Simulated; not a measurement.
# LaS (Fm-3m): phonons up a ladder of methods

Which level is worth its cost for the vibrations of LaS (Fm-3m)?

Calculated with an electronic-structure code; DFT PBEsol, scalar-relativistic, plane waves, PAW, in the first sound run; inputs show where later runs differ.

## Step 1: The structure

It takes space group Fm-3m (No. 225, cubic). Conventional cell: a = 5.854 Å, b = 5.854 Å, c = 5.854 Å, α = 90.00°, β = 90.00°, γ = 90.00°. La has 6 S at 2.93 Å nearest. S has 6 La at 2.93 Å nearest. Farther neighbours and most contacts between anions are not listed.

As a file:

```cif
data_structure
_symmetry_space_group_name_H-M 'Fm-3m'
_symmetry_Int_Tables_number 225
_cell_length_a 5.8540
_cell_length_b 5.8540
_cell_length_c 5.8540
_cell_angle_alpha 90.000
_cell_angle_beta 90.000
_cell_angle_gamma 90.000
_cell_volume 200.61
loop_
_atom_site_label
_atom_site_type_symbol
_atom_site_symmetry_multiplicity
_atom_site_Wyckoff_symbol
_atom_site_fract_x
_atom_site_fract_y
_atom_site_fract_z
_atom_site_occupancy
La1 La 4 a 0.00000 0.00000 0.00000 1
S1 S 4 b 0.50000 0.00000 0.00000 1
```

## Step 2: Relaxation

Harmonic phonons are second derivatives at a point where the forces vanish, and they are wanted at zero stress, so atoms and cell are relaxed first.

input.yaml reads:

```yaml
crystal:
  lattice:
    - [0.0, 2.927, 2.927]
    - [2.927, 0.0, 2.927]
    - [2.927, 2.927, 0.0]
  atoms:
    - { symbol: La, position: [0.0, 0.0, 0.0] }
    - { symbol: S, position: [0.5, 0.5, 0.5] }
kpoints:
  mp_grid: { grid: [12, 12, 12] }
hamiltonian:
  xc: pbesol
scf:
  occupations: { method: gaussian, width: 0.1 }
output:
  forces: true
  stress: true
  eigenvalues: true
relax:
  adjacent_minimum: "off"
  f_tol: 0.005
  max_steps: 80
  cell: { stress_tol: 0.05 }
```

On the command line:

```sh
> dft run input.yaml --threads 4 --pin off --max-ram 16384MiB --backend cpu --events-out ev --progress --plain --runs-dir out
```

Numbers of over 12 decimals in the logs are rounded to 6 here.

Output:

```text
Engine: dft, aarch64-unknown-linux-gnu
Pseudopotentials: kind: paw
Pseudopotential: La, paw, valence charge 11, recommended cutoff 420 eV (normal), La.paw
Pseudopotential: S, paw, valence charge 6, recommended cutoff 420 eV (normal), S.paw
Functional definition: PBEsol
  exchange = pbesol_x
  correlation = pbesol_c
Crystal: 2 atoms, lattice volume = 50.153 Å³
Basis set: ecut = 420 eV, 941 PW (Γ), exchange–correlation on 60×60×60 points (8 copies of the dense FFT grid, shifted against one another)
Bands: 13, of which v1, the nominal top of the filled ones, is band 9 counted from 1 (8 counted from 0)
Symmetry: 48 space group operations
Space group: Fm-3m (ITA 225), of the structure as read, at distance tolerance 3.7e-5 Å
k-points: 72 of 1728
Non-local potential: La, projectors of the file, l = 0: 3, l = 1: 2, l = 2: 2, l = 3: 3
Non-local potential: S, projectors of the file, l = 0: 2, l = 1: 2, l = 2: 2
PAW form: soft (Blöchl's): semilocal exchange-correlation on the pseudo side does not see the compensation charge
PAW frozen core: La, regenerated for the run's functional, and the local potential with it (the file was generated under x = pbe(κ = 0.804, μ = 0.219515), c = pbe(β = 0.066725))
PAW frozen core: S, regenerated for the run's functional, and the local potential with it (the file was generated under x = pbe(κ = 0.804, μ = 0.219515), c = pbe(β = 0.066725))
PAW one-centre angular grid: La, 590 points (default); XC on 64 Gauss nodes
PAW one-centre angular grid: S, 110 points (default); XC on 64 Gauss nodes
Initial density: superposition of atomic densities (neutral atoms: chi_scale 0, normalization atom), corrected by the library's trained network
Initial wavefunctions: pseudopotential atomic-orbital guess
Functional: x = pbesol(κ = 0.804, μ = 0.123457), c = pbesol(β = 0.046)
SCF iter   1: F=—  HF=-7050.654271 eV  |F-HF|=—  |Δ(HF+E_count)|=         —  Δρ=4.08e-3  dr2=1.42e-2  ethr=1.77e-3  ⟨swp⟩=4.3  Hψ=4695  notcnv=0
preconditioner: auto → Kerker (q_TF=auto, 2.278 Å⁻¹)  [metal: Δε(μ)=0.042 eV  Ē_g=11.666 eV  σ=0.100 eV  W_gap=0.23  n_scr=14 (ndim 8)  ℏωp=20.3 eV  f_vac=0.000  D(μ)=0.96/eV (n_scr^D=8)]
SCF iter   2: F=—  HF=-7050.650233 eV  |F-HF|=—  |Δ(HF+E_count)|=   4.04e-3  Δρ=1.96e-3  dr2=3.17e-3  ethr=8.33e-5  ⟨swp⟩=2.1  Hψ=2078  notcnv=0
SCF iter   3: F=—  HF=-7050.649450 eV  |F-HF|=—  |Δ(HF+E_count)|=   7.84e-4  Δρ=4.43e-4  dr2=1.11e-4  ethr=1.86e-5  ⟨swp⟩=2.0  Hψ=1212  notcnv=0
SCF iter   4: F=—  HF=-7050.649444 eV  |F-HF|=—  |Δ(HF+E_count)|=   6.00e-6  Δρ=1.19e-4  dr2=9.36e-6  ethr=6.54e-7  ⟨swp⟩=2.0  Hψ=1313  notcnv=0
SCF iter   5: F=—  HF=-7050.649441 eV  |F-HF|=—  |Δ(HF+E_count)|=   2.40e-6  Δρ=3.06e-5  dr2=5.49e-7  ethr=5.51e-8  ⟨swp⟩=2.0  Hψ=1356  notcnv=0
SCF iter   6: F=-7050.649441 eV  HF=-7050.649441 eV  |F-HF|=5.37e-9  |Δ(HF+E_count)|=   1.16e-7  Δρ=8.38e-6  dr2=1.86e-8  ethr=5.88e-10  ⟨swp⟩=6.0  Hψ=4413  notcnv=0
SCF 1 converged in 6 iterations: F = -7050.649441 eV  dr2 = 1.86e-8
  greatest PAW one-centre occupation: 0.971 electrons in one spin orbital (limit 2), on the La atom at site 0 (counted from 0), in its partial waves of l = 0
relax step   1: F+E_penalty+E_count = -7050.64944131 eV  Δ(F+E_penalty+E_count) = +0.000e0 eV  max|allowed force component| = 5.144e-30 eV/Å  Δτ_max = 0.0000 Å  P = -2.128 GPa  Ω = 50.153 Å³  (6 SCF iters, dr2 threshold 1.00e-7 eV, accepted)
Crystal: 2 atoms, lattice volume = 47.318 Å³
Initial density: handed on by an earlier stage of this run
Initial wavefunctions: those handed on with the density
iter 1 solved again at ethr=3.20e-6 eV; its pass at ethr=3.10e-3 eV (dr2=5.43e-4 eV) is discarded
SCF iter   1: F=—  HF=-7050.642820 eV  |F-HF|=—  |Δ(HF+E_count)|=         —  Δρ=1.24e-3  dr2=5.47e-4  ethr=3.20e-6  ⟨swp⟩=2.1  Hψ=8841  notcnv=0
preconditioner: auto → Kerker (q_TF=auto, 2.300 Å⁻¹)  [metal: Δε(μ)=0.050 eV  Ē_g=11.826 eV  σ=0.100 eV  W_gap=0.26  n_scr=14 (ndim 8)  ℏωp=20.9 eV  f_vac=0.000  D(μ)=0.88/eV (n_scr^D=0)]
SCF iter   2: F=—  HF=-7050.642674 eV  |F-HF|=—  |Δ(HF+E_count)|=   1.46e-4  Δρ=7.78e-4  dr2=2.42e-4  ethr=3.20e-6  ⟨swp⟩=1.0  Hψ=936  notcnv=0
SCF iter   3: F=—  HF=-7050.642615 eV  |F-HF|=—  |Δ(HF+E_count)|=   5.96e-5  Δρ=1.15e-4  dr2=9.97e-6  ethr=1.42e-6  ⟨swp⟩=1.1  Hψ=941  notcnv=0
SCF iter   4: F=—  HF=-7050.642615 eV  |F-HF|=—  |Δ(HF+E_count)|=   3.57e-7  Δρ=1.55e-5  dr2=1.42e-7  ethr=1.18e-9  ⟨swp⟩=4.6  Hψ=5460  notcnv=0
SCF iter   5: F=-7050.642615 eV  HF=-7050.642615 eV  |F-HF|=5.27e-9  |Δ(HF+E_count)|=   8.92e-8  Δρ=5.84e-6  dr2=1.36e-8  ethr=8.38e-10  ⟨swp⟩=3.1  Hψ=3428  notcnv=0
SCF 2 converged in 5 iterations: F = -7050.642615 eV  dr2 = 1.36e-8
relax step   2: F+E_penalty+E_count = -7050.64261520 eV  Δ(F+E_penalty+E_count) = +6.826e-3 eV  max|allowed force component| = 2.761e-30 eV/Å  Δτ_max = 0.0000 Å  P = +3.190 GPa  Ω = 47.318 Å³  energy of the carried Pulay correction = +7.044e-5 eV  (5 SCF iters, dr2 threshold 2.00e-7 eV, rejected (line search))
Crystal: 2 atoms, lattice volume = 48.979 Å³
iter 1 solved again at ethr=1.27e-6 eV; its pass at ethr=3.10e-3 eV (dr2=2.16e-4 eV) is discarded
SCF iter   1: F=—  HF=-7050.657974 eV  |F-HF|=—  |Δ(HF+E_count)|=         —  Δρ=7.45e-4  dr2=2.07e-4  ethr=1.27e-6  ⟨swp⟩=2.1  Hψ=8853  notcnv=0
preconditioner: auto → Kerker (q_TF=auto, 2.287 Å⁻¹)  [metal: Δε(μ)=0.044 eV  Ē_g=11.740 eV  σ=0.100 eV  W_gap=0.23  n_scr=14 (ndim 8)  ℏωp=20.5 eV  f_vac=0.000  D(μ)=0.93/eV (n_scr^D=0)]
SCF iter   2: F=—  HF=-7050.657922 eV  |F-HF|=—  |Δ(HF+E_count)|=   5.18e-5  Δρ=4.65e-4  dr2=9.11e-5  ethr=1.22e-6  ⟨swp⟩=1.0  Hψ=936  notcnv=0
SCF iter   3: F=—  HF=-7050.657902 eV  |F-HF|=—  |Δ(HF+E_count)|=   2.08e-5  Δρ=7.18e-5  dr2=4.13e-6  ethr=5.36e-7  ⟨swp⟩=1.1  Hψ=943  notcnv=0
SCF iter   4: F=—  HF=-7050.657902 eV  |F-HF|=—  |Δ(HF+E_count)|=   1.50e-8  Δρ=1.07e-5  dr2=5.69e-8  ethr=2.43e-8  ⟨swp⟩=2.5  Hψ=1487  notcnv=0
SCF iter   5: F=—  HF=-7050.657902 eV  |F-HF|=—  |Δ(HF+E_count)|=   9.61e-8  Δρ=3.36e-6  dr2=5.76e-9  ethr=3.34e-10  ⟨swp⟩=2.1  Hψ=1388  notcnv=0
SCF iter   6: F=—  HF=-7050.657902 eV  |F-HF|=—  |Δ(HF+E_count)|=   1.82e-9  Δρ=9.93e-7  dr2=3.80e-10  ethr=3.39e-11  ⟨swp⟩=2.8  Hψ=1470  notcnv=0
SCF iter   7: F=—  HF=-7050.657902 eV  |F-HF|=—  |Δ(HF+E_count)|=  7.73e-11  Δρ=2.57e-7  dr2=4.43e-11  ethr=2.23e-12  ⟨swp⟩=2.9  Hψ=1558  notcnv=0
SCF iter   8: F=-7050.657902 eV  HF=-7050.657902 eV  |F-HF|=2.73e-12  |Δ(HF+E_count)|=  7.28e-12  Δρ=4.17e-8  dr2=8.99e-13  ethr=1.00e-12  ⟨swp⟩=5.1  Hψ=3766  notcnv=0
SCF 3 converged in 8 iterations: F = -7050.657902 eV  dr2 = 8.99e-13
relax step   3: F+E_penalty+E_count = -7050.65790172 eV  Δ(F+E_penalty+E_count) = -8.460e-3 eV  max|allowed force component| = 2.367e-30 eV/Å  Δτ_max = 0.0000 Å  P = -0.129 GPa  Ω = 48.979 Å³  energy of the carried Pulay correction = +2.869e-5 eV  (8 SCF iters, accepted)
[...]
relax step   4: F+E_penalty+E_count = -7050.65793189 eV  Δ(F+E_penalty+E_count) = -3.018e-5 eV  max|allowed force component| = 3.780e-30 eV/Å  Δτ_max = 0.0000 Å  P = -0.003 GPa  Ω = 48.910 Å³  energy of the carried Pulay correction = +3.040e-5 eV  (3 SCF iters, dr2 threshold 4.16e-8 eV, accepted)
Initial wavefunctions: pseudopotential atomic-orbital guess (no wavefunctions were taken with the density)
iter 1 solved again at ethr=1.13e-7 eV; its pass at ethr=3.10e-3 eV (dr2=1.93e-5 eV) is discarded
SCF iter   1: F=—  HF=-7050.657903 eV  |F-HF|=—  |Δ(HF+E_count)|=         —  Δρ=6.90e-6  dr2=9.21e-9  ethr=1.13e-7  ⟨swp⟩=3.0  Hψ=8009  notcnv=0
preconditioner: auto → Kerker (q_TF=auto, 2.288 Å⁻¹)  [metal: Δε(μ)=0.044 eV  Ē_g=11.746 eV  σ=0.100 eV  W_gap=0.24  n_scr=14 (ndim 8)  ℏωp=20.6 eV  f_vac=0.000  D(μ)=0.92/eV (n_scr^D=0)]
SCF iter   2: F=—  HF=-7050.657904 eV  |F-HF|=—  |Δ(HF+E_count)|=   7.98e-7  Δρ=3.91e-6  dr2=4.39e-9  ethr=5.42e-11  ⟨swp⟩=2.0  Hψ=1343  notcnv=0
SCF iter   3: F=—  HF=-7050.657904 eV  |F-HF|=—  |Δ(HF+E_count)|=   1.54e-9  Δρ=6.75e-7  dr2=2.44e-10  ethr=2.58e-11  ⟨swp⟩=2.5  Hψ=1554  notcnv=0
SCF iter   4: F=—  HF=-7050.657904 eV  |F-HF|=—  |Δ(HF+E_count)|=  3.82e-11  Δρ=2.31e-7  dr2=3.37e-11  ethr=1.44e-12  ⟨swp⟩=2.0  Hψ=1153  notcnv=0
SCF iter   5: F=-7050.657904 eV  HF=-7050.657904 eV  |F-HF|=1.82e-12  |Δ(HF+E_count)|=  9.09e-13  Δρ=4.27e-8  dr2=6.57e-13  ethr=1.00e-12  ⟨swp⟩=5.0  Hψ=3693  notcnv=0
SCF 5 converged in 5 iterations: F = -7050.657904 eV  dr2 = 6.57e-13
relax step   5: F+E_penalty+E_count = -7050.65790352 eV  Δ(F+E_penalty+E_count) = +2.837e-5 eV  max|allowed force component| = 2.367e-30 eV/Å  Δτ_max = 0.0000 Å  P = -0.003 GPa  Ω = 48.910 Å³  stress off target by 3.04e-3 GPa  SCF on the basis re-selected at this cell (its energy is not comparable with the rows above)  (5 SCF iters)
basis re-selected at this cell: Δ(F+E_penalty+E_count) = +2.837e-5 eV, ΔP = -0.000 GPa vs the last step (what re-selecting the basis moved, of the pressure what is left beyond the Pulay correction that the steps carried, after the strain that the cell walked since its last selection, with what the two solves' SCF thresholds leave and, on support functions, any second-order correction that the steps lacked; it is no m [...]
SCF converged after 5 iterations
Free energy (F): -7050.657904 eV
Harris-Foulkes:  -7050.657904 eV  (|F-HF|=1.82e-12)
Internal energy: -7050.653280 eV  (E = F + TS)
E sigma→0 (E₀):  -7050.655592 eV
Entropy (-TS):   -0.004623 eV (-2.312 meV/atom)
Fermi energy:    11.892776 eV
--- Per-component energies (eV) ---
  E_band       = -16.746239
  E_kinetic    = 301.654850
  E_local      = -378.822496  (includes V_loc(G=0)·N_el)
  E_nonlocal   = 126.443106
  E_hartree    = 120.904183
  E_xc         = -236.135449
  E_vxc        = -236.861734  (∫ρ·V_xc dr)
  E_paw        = -5913.780237  (= ΣΔE_a)
  E_vpaw       = -70.968324  (= ΣTr[D̂ρ^β])
  E_aug_tail   = 0.000002  (compensation charges beyond the density's cutoff)
  E_ewald      = -1071.148698
  E_core_change = 0.231459  (= ΣΔE_core)
  E_smearing   = -0.004623  (= −TS)
  E_closure    = 0.000000  (closes the sum)
  Σ components = -7050.657904   (vs F -7050.657904, Δ=0.00e0)
--- Forces (eV/Å), atoms counted from 1 ---
  atom   1  La    -0.00000000     0.00000000    -0.00000000
  atom   2  S      0.00000000     0.00000000    -0.00000000
  max |Σ_I F_I| component: 4.01e-30 eV/Å
--- Stress (GPa, compression-positive) ---
       -0.003042      -0.000000      -0.000000
        0.000000      -0.003042       0.000000
       -0.000000       0.000000      -0.003042
  P = ⅓ Tr σ = -0.0030 GPa (-0.030 kbar)
--- Band table (eV; the first three rows and the last of 72) ---
  k-point 0: bands = [... 5 lower, 8.6864, 8.6864, 8.6864, 12.0815, 12.0815, 12.0815, 13.0894, 13.0894]
  k-point 1: bands = [... 5 lower, 8.4316, 8.5299, 8.5299, 12.0397, 12.1858, 12.1858, 13.2633, 13.2633]
  k-point 2: bands = [... 5 lower, 7.8420, 8.1653, 8.1653, 12.0239, 12.4707, 12.4707, 13.5673, 13.5673]
  k-point 71: bands = [... 5 lower, 7.1642, 8.2214, 8.2214, 12.3735, 12.3735, 13.7452, 13.7452, 13.8070]
--- Relaxed structure (4 steps of the walk, 3 accepted, 1 SCFs on fresh bases) ---
  F+E_penalty+E_count = -7050.65790352 eV   max|allowed force component| = 2.367e-30 eV/Å   (the final SCF, on the basis selected at the relaxed cell)
  cell:  # Å, volume = 48.9099 Å³
    - [0, 2.902612, 2.902612]
    - [2.902612, 0, 2.902612]
    - [2.902612, 2.902612, 0]
  atoms:
    - { symbol: La, position: [0, 0, 0] }
    - { symbol: S, position: [0.5, 0.5, 0.5] }
```

The job ended after 3.9 s (4 threads of Arm Neoverse V2, shared host; peak memory 0.39 GiB; 13 s of CPU time).

This run has no spin polarisation although its electron count is odd.

Relaxation path:

| step | energy less that of the first step (eV) | largest force component (eV/Å) | pressure (GPa) | volume (Å³) |
| --- | --- | --- | --- | --- |
| 1 | 0.0000 | 0.0000 | -2.13 | 50.15 |
| 2 | 0.0068 | 0.0000 | 3.19 | 47.32 |
| 3 | -0.0085 | 0.0000 | -0.13 | 48.98 |
| 4 | -0.0085 | 0.0000 | 0.00 | 48.91 |
| 5* | -0.0085 | 0.0000 | 0.00 | 48.91 |

Relaxation steps marked * repeat the geometry before them on a plane-wave basis chosen anew for their cell, so energy and pressure can jump there. Relaxation step 2 was tried and not accepted.

Forces are held to the 48 operations that the run works with; a distortion that breaks them can't arise in this run.

| conventional cell, symmetrised | before | after | change |
| --- | --- | --- | --- |
| a (Å) | 5.854 | 5.805 | -0.8 % |
| b (Å) | 5.854 | 5.805 | -0.8 % |
| c (Å) | 5.854 | 5.805 | -0.8 % |
| volume (Å³/atom) | 25.08 | 24.45 | -2.5 % |

The relaxed structure:

```xyz
2
Lattice="0.0000 2.9026 2.9026 2.9026 0.0000 2.9026 2.9026 2.9026 0.0000" Properties=species:S:1:pos:R:3 pbc="T T T"
La    0.0000    0.0000    0.0000
S     2.9026    2.9026    2.9026
```

This step gave:

```
pressure          : -0.003042 GPa
volume per atom   : 24.45 Å³
gap on the k-mesh : 0 eV
```

In this step the volume went from 25.08 to 24.45 Å³/atom.

## Step 3: Tight relaxation

Phonons need a cell at rest on their own settings, so the relaxation is repeated with tight tolerances on forces and stress on the k mesh and occupations of the first response run.

input.yaml, the sections that differ from step 2:

```yaml
crystal:
  lattice:
    - [0.0, 2.9026115335, 2.9026115335]
    - [2.9026115335, 0.0, 2.9026115335]
    - [2.9026115335, 2.9026115335, 0.0]
  atoms:
    - { symbol: La, position: [0.0, 0.0, 0.0] }
    - { symbol: S, position: [0.5, 0.5, 0.5] }
scf:
  occupations: { method: methfessel_paxton, width: 0.2 }
relax:
  adjacent_minimum: "off"
  f_tol: 0.001
  max_steps: 60
  cell: { stress_tol: 0.01 }
# kpoints, hamiltonian, output: as in step 2
```

Output:

```text
[...]
Crystal: 2 atoms, lattice volume = 48.910 Å³
Basis set: ecut = 420 eV, 941 PW (Γ), exchange–correlation on 60×60×60 points (8 copies of the dense FFT grid, shifted against one another)
Bands: 13, of which v1, the nominal top of the filled ones, is band 9 counted from 1 (8 counted from 0)
Symmetry: 48 space group operations
[...]
k-points: 72 of 1728
[...]
k-point 71: bands = [... 5 lower, 7.1659, 8.2236, 8.2236, 12.3753, 12.3753, 13.7465, 13.7465, 13.8082]
--- Relaxed structure (3 steps of the walk, 2 accepted, 1 SCFs on fresh bases) ---
[...]
cell:  # Å, volume = 48.9019 Å³
    - [0, 2.902454, 2.902454]
    - [2.902454, 0.0, 2.902454]
    - [2.902454, 2.902454, 0]
  atoms:
    - { symbol: La, position: [0, 0, 0] }
    - { symbol: S, position: [0.5, 0.5, 0.5] }
[key lines of the parts left out:]
SCF converged after 4 iterations
Free energy (F): -7050.655123 eV
Fermi energy:    11.891551 eV
P = ⅓ Tr σ = -0.0000 GPa (-0.000 kbar)
```

It took 2.9 s on 4 threads; peak memory 0.39 GiB.

Little changed from the start: no atom moved by 0.005 Å and no cell edge by 0.1 %.

Numbers from this step:

```yaml
pressure: -7.66e-7 GPa
```

The forces vanish by symmetry and the pressure is 0.000 GPa, within the tolerances set. The cell now holds 24.45 Å³/atom.

## Step 4: Phonons at this level, cutoff 420 eV, level PBEsol, PAW

Phonons at the base level, against which the other rungs are read.

input.yaml, the sections that differ from step 3:

```yaml
crystal:
  lattice:
    - [0.0, 2.9024535628, 2.9024535628]
    - [2.9024535628, 0.0, 2.9024535628]
    - [2.9024535628, 2.9024535628, 0.0]
  atoms:
    - { symbol: La, position: [0.0, 0.0, 0.0] }
    - { symbol: S, position: [0.5, 0.5, 0.5] }
output:
  eigenvalues: true
phonons:
  method: dfpt
# kpoints, hamiltonian, scf: as in step 3
# relax: removed
```

Output:

```text
[...]
Crystal: 2 atoms, lattice volume = 48.902 Å³
Basis set: ecut = 420 eV, 941 PW (Γ), exchange–correlation on 60×60×60 points (8 copies of the dense FFT grid, shifted against one another)
Bands: 13, of which v1, the nominal top of the filled ones, is band 9 counted from 1 (8 counted from 0)
Symmetry: 48 space group operations
k-points: 163 of 1728 (irreducible under 8 space group operations, time reversal used)
[...]
SCF iter   1: F=—  HF=-7050.659733 eV  |F-HF|=—  |Δ(HF+E_count)|=         —  Δρ=4.07e-3  dr2=1.35e-2  ethr=1.77e-3  ⟨swp⟩=4.4  Hψ=10618  notcnv=0
[...]
SCF iter   5: F=—  HF=-7050.655123 eV  |F-HF|=—  |Δ(HF+E_count)|=   1.07e-7  S|Δr|=    0.00e0  Δρ=2.95e-5  dr2=4.98e-7  ethr=5.27e-8  ⟨swp⟩=9.0  Hψ=24556  notcnv=0
automatic band count: the SCF goes on with 17 bands, as 13 were too few: they end inside the smearing window of the response
SCF iter   6: F=—  HF=-7050.655123 eV  |F-HF|=—  |Δ(HF+E_count)|=   1.90e-7  S|Δr|=    0.00e0  Δρ=7.81e-6  dr2=1.57e-8  ethr=2.93e-9  ⟨swp⟩=2.5  Hψ=4966  notcnv=0
[...]
SCF iter   8: F=-7050.655123 eV  HF=-7050.655123 eV  |F-HF|=4.55e-12  |Δ(HF+E_count)|=  2.96e-10  S|Δr|=    0.00e0  Δρ=1.88e-7  dr2=5.95e-12  ethr=1.00e-12  ⟨swp⟩=6.3  Hψ=13230  notcnv=0
SCF 1 converged in 8 iterations: F = -7050.655123 eV  dr2 = 5.95e-12
[...]
DFPT response loops at Γ: preconditioner auto → Kerker (q_TF=auto, 2.288 Å⁻¹) (partly filled bands, converged f_vac=0.000); β = 1.00, the filter's whole step (`scf.mixing.beta` (0.50) is not read by the response loops under this deck's `scf.mixing.preconditioner`; to damp them name `kerker` or `kerker_dos`, under which they read `scf.mixing.beta`, and type it under 1.00, their step now; both keys bind the ground state too); Broyden in place of MSR1
SCF converged after 8 iterations
[...]
Free energy (F): -7050.655123 eV
[...]
Internal energy: -7050.655710 eV  (E = F + TS)
E sigma→0 (E₀):  -7050.655270 eV
Entropy (-TS):   0.000587 eV (0.294 meV/atom)
Fermi energy:    11.891551 eV
[...]
--- Band table (eV; the first three rows and the last of 163) ---
  k-point 0: bands = [... 5 lower, 8.6884, 8.6884, 8.6884, 12.0834, 12.0834, 12.0834, 13.0914, 13.0914, ... 4 higher]
  k-point 1: bands = [... 5 lower, 8.4336, 8.5319, 8.5319, 12.0416, 12.1876, 12.1876, 13.2652, 13.2652, ... 4 higher]
  k-point 2: bands = [... 5 lower, 7.8439, 8.1671, 8.1671, 12.0257, 12.4725, 12.4725, 13.5689, 13.5689, ... 4 higher]
  k-point 162: bands = [... 5 lower, 7.1659, 8.2236, 8.2236, 12.3753, 12.3753, 13.7465, 13.7465, 13.8082, ... 4 higher]
--- Phonons (Γ-DFPT): 2 representative perturbations + reference, on 163 of 1728 k-points (Σ response iterations 6) ---
  k mesh reduced under 8 symmetry operations, with k and −k counted as one. Each operation leaves every solved perturbation unchanged. A smaller set is not used because it would not reduce the number of displacements times k-points to solve
  ASR residual: 1.492e-4 → 0.000e0 eV/Å²; symmetrization residual: 3.670e-7 eV/Å²
  ASR residual per site (eV/Å²): 1.49e-4 2.52e-6
  Γ frequencies (cm⁻¹): 0.00 0.00 0.00 268.26 268.26 268.26
  non-analytic LO–TO correction: not included (Born effective charges unavailable; polar crystals: no LO–TO splitting at Γ)
```

The job ended after 8.5 s (4 threads; peak memory 0.69 GiB).

This step gave:

```yaml
sum_rule_residual_before_enforcement: 1.49e-4 eV/Å²
point_group: m-3m
highest_optical_mode_at_the_zone_centre_no_lo_to_term: 268.3 cm⁻¹
lowest_optical_zone_centre_mode: 268.3 cm⁻¹
```

Patterns of degenerate modes are one choice out of their space. Modes at Γ, with each element's share of the kinetic energy:

| mode | frequency (cm⁻¹) | symmetry | La % | S % |
| --- | --- | --- | --- | --- |
| 1 | 0.0 | acoustic | 81 | 19 |
| 2 | 0.0 | acoustic | 81 | 19 |
| 3 | 0.0 | acoustic | 81 | 19 |
| 4 | 268.3 | T1u | 19 | 81 |
| 5 | 268.3 | T1u | 19 | 81 |
| 6 | 268.3 | T1u | 19 | 81 |

Displacements in mode 5 (268.3 cm⁻¹), the largest set to 1:
```
La1  0.00 -0.09 -0.23
S2   0.00  0.39  1.00
```

Acoustic zeros apart, the lowest mode solved is real, 268 cm⁻¹.

(Part 1 of 2 ends here.)

[Logs are printed without paths, hosts, clocks, repeated set-up lines and the standing remarks that a program may print on its own settings, such as how far it seeks lower states.]

[Hosts, paths, dates, database ids (printed as entryN), source tags and the programs' standing remarks are cut or masked in the printed files.]
